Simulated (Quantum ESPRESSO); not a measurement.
## CeAl: energy over the lowest, ferro + against volume, fitted and tested on a withheld row

System: CeAl, 1 Ce and 1 Al in the cell, space group Pm-3m. From the study “How volume moves the moments of CeAl”.

Method: PBE; plane waves with SSSP 1.3 efficiency PBE potentials (Quantum ESPRESSO 7.5). Settings shared by all rows: cutoff 680.28 eV, fermi-dirac occupations, smearing width 0.1 eV. Known weakness: open f shell state may not be lowest. Dashes mark runs that did not finish or were not started for lack of time. Open 4f shells have many stationary orbital fillings, so the state need not be the lowest, and spin-only moments miss the orbital part. Without a U the 4f states are treated as itinerant, which they seldom are.

The table, with one value held back:

```csv
volume (factor),"energy over the lowest, ferro + (meV an atom)"
0.8,?
0.86,122.5
0.92,40.7
0.96,12.1
1,0.0
1.05,4.0
1.1,24.9
1.16,67.4
```

**Question.** Fit the rows given and predict the energy over the lowest, ferro + at volume = 0.8 factor.

**Law.** Energy against volume follows the Birch–Murnaghan form, which is a polynomial in the Eulerian strain: third order, a cubic in t = (V/1)^(−2/3) − 1. In symbols, E = c0 + c1 t + c2 t² + c3 t³, with energy over the lowest, ferro + in meV an atom.

**Fit.** Least squares on 7 rows gives c0 = 0.05374, c1 = 178.364, c2 = 9376.87 and c3 = -1123.63.

```csv
volume (factor),t,computed,fit,computed − fit
0.86,0.10578,122.5,122.51,-0.01
0.92,0.057162,40.7,40.68,0.02
0.96,0.027588,12.1,12.09,0.01
1,0,0.0,0.05,-0.05
1.05,-0.032003,4.0,3.99,0.01
1.1,-0.061564,24.9,24.87,0.03
1.16,-0.094209,67.4,67.41,-0.01
```

The slope vanishes at t = -0.009495, so the minimum lies at V = 1 × (1 + t)^(−3/2) = 1.014. That is the minimum of this magnetic state alone.

**Prediction.** At volume = 0.8 factor, t = 0.1604, so the law predicts 265.27 meV an atom. The computed value is 264.2 meV an atom, 1.07 below the prediction. The row lies beyond the fitted rows, so this is an extrapolation. The miss is 42 times the rms residual of the fit, 0.03.

Wall times in the study that this comes from, which may hold more runs than are used here (Quantum ESPRESSO's pw.x, CeAl, cutoff 680.3 eV), all on 2 MPI ranks of AMD EPYC 9R45 (Zen 5), shared host:

| run | level | atoms | k-mesh | runs | wall time |
| --- | --- | --- | --- | --- | --- |
| SCF | PBE, spin-polarised | 2 | 8×8×8 | 8 | 34 to 56 s each |
| SCF | PBE, spin-polarised | 4 | 4×8×8 | 7 | 4.2 to 6.8 min each |
| SCF | PBE | 2 | 8×8×8 | 7 | 17 to 33 s each |
| SCF (stopped at its time limit) | PBE, spin-polarised | 4 | 4×8×8 | 1 | 7 min |

[Logs and program files are shortened in this print: banners, set-up blocks, solver, clock and traceback lines can be left out without a mark of their own.]

[Logs are printed without paths, hosts, clocks, repeated set-up lines and the standing remarks that a program may print on its own settings, such as how far it seeks lower states.]

[Hosts, paths, dates, database ids (printed as entryN), source tags and the programs' standing remarks are cut or masked in the printed files.]

[Where a cell is said to come from a database of computed structures, the database is the Materials Project.]
